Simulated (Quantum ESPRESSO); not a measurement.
# CdS (Greenockite): functionals and potentials for phonons, part 2 of 4

How much do the vibrations of CdS (Greenockite) move from one level of theory to another?

Quantum ESPRESSO 7.5; DFT LDA, scalar-relativistic, plane waves, GBRV ultrasoft pseudopotentials.

So far. Step 4 (Relaxing the cell and atoms): Little changed from the start: no atom moved by 0.005 Å and no cell edge by 0.1 %. Step 5 (Self-consistent run for the response): The cell stands at -0.022 GPa, close enough for phonons.

The database entry behind the starting cell differs from later determinations by our own check (about 0.35 % long), so it need not match the best structure at ambient conditions.

## 6. Zone-centre response

At q = 0 one unit cell holds all displacements; symmetry groups them into irreducible representations that are solved one by one. The response to a field gives ε∞ and the Born charges, which polar modes need.

File ph.in:

```
phonons
&inputph
   prefix = 'x'
   outdir = './tmp'
   fildyn = 'g.dyn'
   tr2_ph = 1.0d-18
   epsil = .true.
/
0.000000000000 0.000000000000 0.000000000000
```

The run is started by

```sh
OMP_NUM_THREADS=1 mpirun -n 4 ph.x -nk 4 -in ph.in > ph.out
```

Log:

```text
[banners, grids, parts of the stress and lines that vanish by symmetry left out]
[banner, memory and clock lines left out]
Program PHONON v.7.5

     ./tmp/x.save/

     IMPORTANT: XC functional enforced from input :
     Exchange-correlation= PZ
                           (   1   1   0   0   0   0   0)
     Any further DFT definition will be discarded
     Please, verify this is what you really want

     G-vector sticks info

     Check: negative core charge=   -0.000001

     negative rho (up, down):  4.044E-02 0.000E+00
     Reading collected, re-writing distributed wavefunctions in ./tmp/

     Number and degeneracy of irreps per q-point
       N         xq(1)         xq(2)         xq(3)   N irreps
       1   0.000000000   0.000000000   0.000000000       8
        1   1   1   1   2   2   2   2

     Calculation of q =    0.0000000   0.0000000   0.0000000

     phonons

     bravais-lattice index     =            4
     lattice parameter (alat)  =       7.7063  a.u.
     unit-cell volume          =     645.6490 (a.u.)^3
     number of atoms/cell      =            4
     number of atomic types    =            2
     kinetic-energy cut-off    =      40.0000  Ry
     charge density cut-off    =     240.0000  Ry
     convergence threshold     =      1.0E-18
     beta                      =       0.7000
     number of iterations used =            4
     Exchange-correlation= PZ
                           (   1   1   0   0   0   0   0)

     celldm(1)=    7.70626  celldm(2)=    0.00000  celldm(3)=    1.62905
     celldm(4)=    0.00000  celldm(5)=    0.00000  celldm(6)=    0.00000

     crystal axes: (cart. coord. in units of alat)
               a(1) = (  1.0000  0.0000  0.0000 )
               a(2) = ( -0.5000  0.8660  0.0000 )
               a(3) = (  0.0000  0.0000  1.6291 )

     reciprocal axes: (cart. coord. in units 2 pi/alat)
               b(1) = (  1.0000  0.5774 -0.0000 )
               b(2) = (  0.0000  1.1547  0.0000 )
               b(3) = (  0.0000 -0.0000  0.6139 )

     Atoms inside the unit cell:

     Cartesian axes

     site n.  atom      mass           positions (alat units)
        1  Cd    112.4140   tau(    1) = (   -0.00000    0.57735   -0.00090  )
        2  Cd    112.4140   tau(    2) = (    0.50000    0.28868    0.81362  )
        3  S      32.0600   tau(    3) = (   -0.00000    0.57735    0.61180  )
        4  S      32.0600   tau(    4) = (    0.50000    0.28868    1.42633  )

     Computing dynamical matrix for
                    q = (   0.0000000   0.0000000   0.0000000 )

     13 Sym.Ops. (with q -> -q+G )

     G cutoff =  361.0260  (  40471 G-vectors)     FFT grid: ( 40, 40, 64)
     G cutoff =  240.6840  (  22035 G-vectors)  smooth grid: ( 32, 32, 54)
     number of k points=    21
                       cart. coord. in units 2pi/alat
        k(    1) = (   0.0000000   0.0000000   0.0000000), wk =   0.0138889
        k(    2) = (   0.0000000   0.0000000   0.1534633), wk =   0.0277778
        k(    3) = (   0.0000000   0.0000000  -0.3069266), wk =   0.0138889
        [... further k-points left out ...]

     PseudoPot. # 1 for Cd read from file:
     ./pseudo/Cd.upf
     Pseudo is Ultrasoft + core correction, Zval = 12.0

     PseudoPot. # 2 for S  read from file:
     ./pseudo/S.upf
     Pseudo is Ultrasoft + core correction, Zval =  6.0

     Mode symmetry, C_6v (6mm)  point group:

     Electric field:
     Dielectric constant
     Born effective charges as d Force / d E

     Atomic displacements:
     There are    8 irreducible representations

     Representation     1      1 modes -  To be done

     Representation     2      1 modes -  To be done

     Representation     3      1 modes -  To be done

     Representation     4      1 modes -  To be done

     Representation     5      2 modes -  To be done

     Representation     6      2 modes -  To be done

     Representation     7      2 modes -  To be done

     Representation     8      2 modes -  To be done

     Alpha used in Ewald sum =   2.2000

     negative rho (up, down):  4.044E-02 0.000E+00

     Electric Fields Calculation

      iter #   1   av.it.:   8.5
      thresh= 1.000E-02 alpha_mix =  0.700 |ddv_scf|^2 =  1.869E-07

      [... iterations left out ...]
      iter #  10   av.it.:  17.3
      thresh= 1.423E-10 alpha_mix =  0.700 |ddv_scf|^2 =  1.631E-19

     End of electric fields calculation

          Dielectric constant in cartesian axis

          (       8.000352334       0.000000000       0.000000000 )
          (      -0.000000000       8.000352334       0.000000000 )
          (       0.000000000       0.000000000       7.714292265 )

          Effective charges (d Force / dE) in cartesian axis without acoustic sum rule applied (asr)

           atom    1  Cd    Mean Z*:        2.15780
      Ex  (        2.12918       -0.00000        0.00000 )
      Ey  (        0.00000        2.12918        0.00000 )
      Ez  (        0.00000       -0.00000        2.21504 )
           atom    2  Cd    Mean Z*:        2.15780
      Ex  (        2.12918       -0.00000       -0.00000 )
      Ey  (        0.00000        2.12918       -0.00000 )
      Ez  (        0.00000       -0.00000        2.21504 )
           atom    3  S     Mean Z*:       -2.20772
      Ex  (       -2.19464        0.00000        0.00000 )
      Ey  (        0.00000       -2.19464       -0.00000 )
      Ez  (        0.00000       -0.00000       -2.23387 )
           atom    4  S     Mean Z*:       -2.20772
      Ex  (       -2.19464        0.00000       -0.00000 )
      Ey  (        0.00000       -2.19464       -0.00000 )
      Ez  (        0.00000        0.00000       -2.23387 )

          Effective charges Sum: Mean:       -0.09984
             -0.13093        0.00000        0.00000
              0.00000       -0.13093       -0.00000
             -0.00000       -0.00000       -0.03765

          Effective charges (d Force / dE) in cartesian axis with asr applied:
           atom    1  Cd    Mean Z*:        2.18276
      E*x (        2.16191       -0.00000        0.00000 )
      E*y (        0.00000        2.16191        0.00000 )
      E*z (        0.00000       -0.00000        2.22445 )
           atom    2  Cd    Mean Z*:        2.18276
      E*x (        2.16191       -0.00000       -0.00000 )
      E*y (        0.00000        2.16191       -0.00000 )
      E*z (       -0.00000        0.00000        2.22445 )
           atom    3  S     Mean Z*:       -2.18276
      E*x (       -2.16191        0.00000        0.00000 )
      E*y (        0.00000       -2.16191        0.00000 )
      E*z (       -0.00000        0.00000       -2.22445 )
           atom    4  S     Mean Z*:       -2.18276
      E*x (       -2.16191        0.00000       -0.00000 )
      E*y (        0.00000       -2.16191        0.00000 )
      E*z (       -0.00000        0.00000       -2.22445 )

     Representation #   1 mode #   1

     Self-consistent Calculation

      iter #   1   av.it.:   6.1
      thresh= 1.000E-02 alpha_mix =  0.700 |ddv_scf|^2 =  4.804E-07

      [... iterations left out ...]
      iter #   9   av.it.:  15.3
      thresh= 5.588E-10 alpha_mix =  0.700 |ddv_scf|^2 =  4.606E-19

     End of self-consistent calculation

     Convergence has been achieved

     Representation #   2 mode #   2

     Self-consistent Calculation

      iter #   1   av.it.:   6.4
      thresh= 1.000E-02 alpha_mix =  0.700 |ddv_scf|^2 =  4.983E-06

      [... iterations left out ...]
      iter #  10   av.it.:  15.4
      thresh= 3.990E-10 alpha_mix =  0.700 |ddv_scf|^2 =  8.212E-19

     End of self-consistent calculation

     Convergence has been achieved

     Representation #   3 mode #   3

     Self-consistent Calculation

      iter #   1   av.it.:   8.0
      thresh= 1.000E-02 alpha_mix =  0.700 |ddv_scf|^2 =  7.255E-05

      [... iterations left out ...]
      iter #  11   av.it.:  14.2
      thresh= 3.065E-10 alpha_mix =  0.700 |ddv_scf|^2 =  1.070E-19

     End of self-consistent calculation

     Convergence has been achieved

     Representation #   4 mode #   4

     Self-consistent Calculation

[...]
[... iterations left out ...]
[...]
End of self-consistent calculation

     Convergence has been achieved

     Representation #   5 modes #   5   6

     Self-consistent Calculation

[...]
[... iterations left out ...]
[...]
End of self-consistent calculation

     Convergence has been achieved

     Representation #   6 modes #   7   8

     Self-consistent Calculation

[...]
[... iterations left out ...]
[...]
End of self-consistent calculation

     Convergence has been achieved

     Representation #   7 modes #   9  10

     Self-consistent Calculation

      iter #   1   av.it.:   6.8
      thresh= 1.000E-02 alpha_mix =  0.700 |ddv_scf|^2 =  1.536E-06

      [... iterations left out ...]
      iter #   8   av.it.:  16.5
      thresh= 4.462E-10 alpha_mix =  0.700 |ddv_scf|^2 =  1.021E-19

     End of self-consistent calculation

     Convergence has been achieved

     Representation #   8 modes #  11  12

     Self-consistent Calculation

      iter #   1   av.it.:   6.6
      thresh= 1.000E-02 alpha_mix =  0.700 |ddv_scf|^2 =  1.655E-07

      [... iterations left out ...]
      iter #   8   av.it.:  16.9
      thresh= 3.680E-10 alpha_mix =  0.700 |ddv_scf|^2 =  5.235E-20

     End of self-consistent calculation

     Convergence has been achieved

     Number of q in the star =    1
     List of q in the star:
          1   0.000000000   0.000000000   0.000000000

          Dielectric constant in cartesian axis

          (       8.000352334       0.000000000       0.000000000 )
          (      -0.000000000       8.000352334       0.000000000 )
          (       0.000000000       0.000000000       7.714292265 )

          Effective charges (d Force / dE) in cartesian axis without acoustic sum rule applied (asr)

           atom    1  Cd    Mean Z*:        2.15780
      Ex  (        2.12918       -0.00000        0.00000 )
      Ey  (        0.00000        2.12918        0.00000 )
      Ez  (        0.00000       -0.00000        2.21504 )
           atom    2  Cd    Mean Z*:        2.15780
      Ex  (        2.12918       -0.00000       -0.00000 )
      Ey  (        0.00000        2.12918       -0.00000 )
      Ez  (        0.00000       -0.00000        2.21504 )
           atom    3  S     Mean Z*:       -2.20772
      Ex  (       -2.19464        0.00000        0.00000 )
      Ey  (        0.00000       -2.19464       -0.00000 )
      Ez  (        0.00000       -0.00000       -2.23387 )
           atom    4  S     Mean Z*:       -2.20772
      Ex  (       -2.19464        0.00000       -0.00000 )
      Ey  (        0.00000       -2.19464       -0.00000 )
      Ez  (        0.00000        0.00000       -2.23387 )

          Effective charges Sum: Mean:       -0.09984
             -0.13093        0.00000        0.00000
              0.00000       -0.13093       -0.00000
             -0.00000       -0.00000       -0.03765

          Effective charges (d Force / dE) in cartesian axis with asr applied:
           atom    1  Cd    Mean Z*:        2.18276
      E*x (        2.16191       -0.00000        0.00000 )
      E*y (        0.00000        2.16191        0.00000 )
      E*z (        0.00000       -0.00000        2.22445 )
           atom    2  Cd    Mean Z*:        2.18276
      E*x (        2.16191       -0.00000       -0.00000 )
      E*y (        0.00000        2.16191       -0.00000 )
      E*z (       -0.00000        0.00000        2.22445 )
           atom    3  S     Mean Z*:       -2.18276
      E*x (       -2.16191        0.00000        0.00000 )
      E*y (        0.00000       -2.16191        0.00000 )
      E*z (       -0.00000        0.00000       -2.22445 )
           atom    4  S     Mean Z*:       -2.18276
      E*x (       -2.16191        0.00000       -0.00000 )
      E*y (        0.00000       -2.16191        0.00000 )
      E*z (       -0.00000        0.00000       -2.22445 )

     Diagonalizing the dynamical matrix

     q = (    0.000000000   0.000000000   0.000000000 )

 **************************************************************************
     freq (    1) =      -0.230964 [THz] =      -7.704141 [cm-1]
     freq (    2) =      -0.230964 [THz] =      -7.704141 [cm-1]
     freq (    3) =      -0.223681 [THz] =      -7.461180 [cm-1]
     freq (    4) =       1.211769 [THz] =      40.420251 [cm-1]
     freq (    5) =       1.211769 [THz] =      40.420251 [cm-1]
     freq (    6) =       4.104129 [THz] =     136.899020 [cm-1]
     freq (    7) =       7.255265 [THz] =     242.009600 [cm-1]
     freq (    8) =       7.460229 [THz] =     248.846445 [cm-1]
     freq (    9) =       7.460229 [THz] =     248.846445 [cm-1]
     freq (   10) =       7.860874 [THz] =     262.210542 [cm-1]
     freq (   11) =       7.860874 [THz] =     262.210542 [cm-1]
     freq (   12) =       9.243364 [THz] =     308.325436 [cm-1]
 **************************************************************************

     Mode symmetry, C_6v (6mm)  point group:

     freq (   1-   2) =         -7.7  [cm-1]   --> E_1             I+R
     freq (   3-   3) =         -7.5  [cm-1]   --> A_1             I+R
     freq (   4-   5) =         40.4  [cm-1]   --> E_2             R
     freq (   6-   6) =        136.9  [cm-1]   --> B_1
     freq (   7-   7) =        242.0  [cm-1]   --> A_1             I+R
     freq (   8-   9) =        248.8  [cm-1]   --> E_1             I+R
     freq (  10-  11) =        262.2  [cm-1]   --> E_2             R
     freq (  12-  12) =        308.3  [cm-1]   --> B_1
```

Elapsed: 6.6 min, on 4 MPI ranks of Arm Neoverse V1, shared host.

Numbers from this step:

```
miss of the charge sum rule                                       : 0.1309 e
largest acoustic frequency at the zone centre before the sum rule : -7.7 cm⁻¹
highest optical zone-centre mode (no LO-TO term)                  : 308.3 cm⁻¹
lowest optical zone-centre mode                                   : 40.42 cm⁻¹
mean high-frequency dielectric constant                           : 7.905
largest Born charge in size (third of the trace)                  : 2.208 e
```

Born charge (rows field, columns displacement), before the sum rule (e), principal values of the symmetric part by kind of site:

```tsv
atom	atoms with these values	low	middle	high	mean
Cd1	2	2.13	2.13	2.21	2.16
S3	2	-2.23	-2.19	-2.19	-2.21
```

In full for S3:

```
-2.19  0.00  0.00
 0.00 -2.19  0.00
 0.00  0.00 -2.23
```

High-frequency dielectric tensor:

```
8.00 0.00 0.00
0.00 8.00 0.00
0.00 0.00 7.71
```

The acoustic modes at Γ come out as far as 7.7 cm⁻¹ from zero, where they should vanish, a small numerical error; the Born charges miss their sum rule by 0.13 e, too much: mesh or cutoff is short for the field response.

## 7. Modes with the sum rule

A rigid shift of the crystal must cost nothing, but grids and finite bases break this; the acoustic sum rule is imposed before the matrix is diagonalised again. With Born charges the intensities follow, and the static dielectric tensor.

File dynmat.in:

```
&input
   fildyn = 'g.dyn'
   asr = 'crystal'
   fileig = 'dynmat.eig'
   lperm = .true.
/
```

The run is started by

```sh
dynmat.x -in dynmat.in > dynmat.out
```

Log:

```text
[banner, memory and clock lines left out]
Program DYNMAT v.7.5

     Reading Dynamical Matrix from file g.dyn
     ...Force constants read
     ...epsilon and Z* read
     Acoustic Sum Rule: || Z*(ASR) - Z*(orig)|| =    9.447867E-02
     Acoustic Sum Rule: ||dyn(ASR) - dyn(orig)||=    7.403605E-04
     A direction for q was not specified:TO-LO splitting will be absent

     Polarizability (A^3 units)
     multiply by 0.302877 for Clausius-Mossotti correction
        53.297880   -0.000000    0.000000
         0.000000   53.297880    0.000000
         0.000000    0.000000   51.119933

     IR activities are in (D/A)^2/amu units

# mode   [cm-1]    [THz]      IR
    1     -0.00   -0.0000    0.0000
    2     -0.00   -0.0000    0.0000
    3      0.00    0.0000    0.0000
    4     40.42    1.2118    0.0000
    5     40.42    1.2118    0.0000
    6    136.90    4.1041    0.0000
    7    241.94    7.2532    9.1527
    8    248.78    7.4582    8.6453
    9    248.78    7.4582    8.6453
   10    262.21    7.8609    0.0000
   11    262.21    7.8609    0.0000
   12    308.33    9.2434    0.0000

Electronic dielectric permittivity tensor (relative, adimensional)
         8.000352   -0.000000    0.000000
         0.000000    8.000352    0.000000
         0.000000    0.000000    7.714292

 ... with zone-center polar mode contributions
        11.114237    0.000000   -0.000000
         0.000000   11.114237   -0.000000
        -0.000000   -0.000000   11.200002

[end of the log left out, with the tail of the file of modes that dynmat.x writes under the same name]
```

It took 0.47 s on 1 thread.

Numbers from this step:

```
mean static dielectric constant : 11.14
```

Unit eigenvectors of the mass-weighted matrix after the sum rule; no LO-TO term. The modes at Γ (shares of kinetic energy by element, %):

```tsv
mode	frequency (cm⁻¹)	symmetry	Cd %	S %
1	0.0	acoustic	78	22
2	0.0	acoustic	78	22
3	0.0	acoustic	78	22
4	40.4	E2	83	17
5	40.4	E2	83	17
6	136.9	B1	97	3
7	241.9	A1	22	78
8	248.8	E1	22	78
9	248.8	E1	22	78
10	262.2	E2	17	83
11	262.2	E2	17	83
12	308.3	B1	3	97
```

Displacements in mode 5 (40.4 cm⁻¹), the largest set to 1:
```
Cd1  1.00  0.90  0.00
Cd2 -1.00 -0.90  0.00
S3  -0.86 -0.77  0.00
S4   0.86  0.77  0.00
```

Displacements in mode 12 (308.3 cm⁻¹), the largest set to 1:
```
Cd1  0.00  0.00 -0.10
Cd2  0.00  0.00  0.10
S3   0.00  0.00  1.00
S4   0.00  0.00 -1.00
```

Degenerate modes summed, no LO-TO term. Infrared lines, with heights relative to the strongest:

```tsv
position (cm⁻¹)	lines merged	label	IR intensity, relative
40	2	E2	0.0
137	1	B1	0.0
242	1	A1	53
249	2	E1	100
262	2	E2	0.0
308	1	B1	0.0
```

Static dielectric tensor (ions relaxed, fixed cell):

```
11.11  0.00  0.00
 0.00 11.11  0.00
 0.00  0.00 11.20
```

The rule moves no optical mode by more than 0.1 cm⁻¹.

## 8. The LO-TO splitting (1 0 0)

A longitudinal polar mode sets up a macroscopic field that stiffens it; the term hangs on the direction from which q goes to zero.

File dynmat.in:

```
&input
   fildyn = 'g.dyn'
   asr = 'crystal'
   fileig = 'dynmat.eig'
   q(1) = 1.0
   q(2) = 0.0
   q(3) = 0.0
/
```

The run is started by

```sh
dynmat.x -in dynmat.in > dynmat.out
```

Log:

```text
[banner, memory and clock lines left out]
Program DYNMAT v.7.5

     Reading Dynamical Matrix from file g.dyn
     ...Force constants read
     ...epsilon and Z* read
     Acoustic Sum Rule: || Z*(ASR) - Z*(orig)|| =    9.447867E-02
     Acoustic Sum Rule: ||dyn(ASR) - dyn(orig)||=    7.403605E-04

     Polarizability (A^3 units)
     multiply by 0.302877 for Clausius-Mossotti correction
        53.297880   -0.000000    0.000000
         0.000000   53.297880    0.000000
         0.000000    0.000000   51.119933

     IR activities are in (D/A)^2/amu units

# mode   [cm-1]    [THz]      IR
    1     -0.00   -0.0000    0.0000
    2      0.00    0.0000    0.0000
    3      0.00    0.0000    0.0000
    4     40.42    1.2118    0.0000
    5     40.42    1.2118    0.0000
    6    136.90    4.1041    0.0000
    7    241.94    7.2532    9.1527
    8    248.78    7.4582    8.6453
    9    262.21    7.8609    0.0000
   10    262.21    7.8609    0.0000
   11    293.22    8.7906    8.6453
   12    308.33    9.2434    0.0000

[end of the log left out, with the tail of the file of modes that dynmat.x writes under the same name]
```

Run time: 0.47 s. Hardware: 1 thread.

This step gave:

- highest mode moved by the LO-TO term: 293.2 cm⁻¹

Zone-centre frequencies as printed; negative means imaginary. Modes:

```tsv
mode	frequency (cm⁻¹)
1	0
2	0
3	0
4	40.42
5	40.42
6	136.9
7	241.9
8	248.8
9	262.2
10	262.2
11	293.2
12	308.3
```

The field moves one mode, from 249 to 293 cm⁻¹; the others stay.

## 9. The LO-TO splitting (0 0 1)

File dynmat.in:

```
&input
   fildyn = 'g.dyn'
   asr = 'crystal'
   fileig = 'dynmat.eig'
   q(1) = 0.0
   q(2) = 0.0
   q(3) = 1.0
/
```

The run is started by

```sh
dynmat.x -in dynmat.in > dynmat.out
```

Log:

```text
[banners, grids, parts of the stress and lines that vanish by symmetry left out]
[banner, memory and clock lines left out]
Program DYNMAT v.7.5

     Reading Dynamical Matrix from file g.dyn
     ...Force constants read
     ...epsilon and Z* read
     Acoustic Sum Rule: || Z*(ASR) - Z*(orig)|| =    9.447867E-02
     Acoustic Sum Rule: ||dyn(ASR) - dyn(orig)||=    7.403605E-04

     Polarizability (A^3 units)
     multiply by 0.302877 for Clausius-Mossotti correction
        53.297880   -0.000000    0.000000
         0.000000   53.297880    0.000000
         0.000000    0.000000   51.119933

     IR activities are in (D/A)^2/amu units

# mode   [cm-1]    [THz]      IR
    1     -0.00   -0.0000    0.0000
    2      0.00    0.0000    0.0000
[...]
11    291.52    8.7395    9.1527
   12    308.33    9.2434    0.0000

[end of the log left out, with the tail of the file of modes that dynmat.x writes under the same name]
```

Wall time 0.47 s (1 thread).

This step gave:

| Item | Value |
| --- | --- |
| highest mode moved by the LO-TO term | 291.5 cm⁻¹ |

Zone-centre frequencies as printed; negative means imaginary. Modes:

```tsv
mode	frequency (cm⁻¹)
1	0
2	0
3	0
4	40.42
5	40.42
6	136.9
7	248.8
8	248.8
9	262.2
10	262.2
11	291.5
12	308.3
```

The field moves one mode, from 242 to 292 cm⁻¹; the others stay.

(Continued in part 3 of 4.)

[Host names and launcher messages were left out of these logs when they were recorded.]

[Logs are printed without paths, hosts, clocks, repeated set-up lines and the standing remarks that a program may print on its own settings, such as how far it seeks lower states.]

[Hosts, paths, dates, database ids (printed as entryN), source tags and the programs' standing remarks are cut or masked in the printed files.]
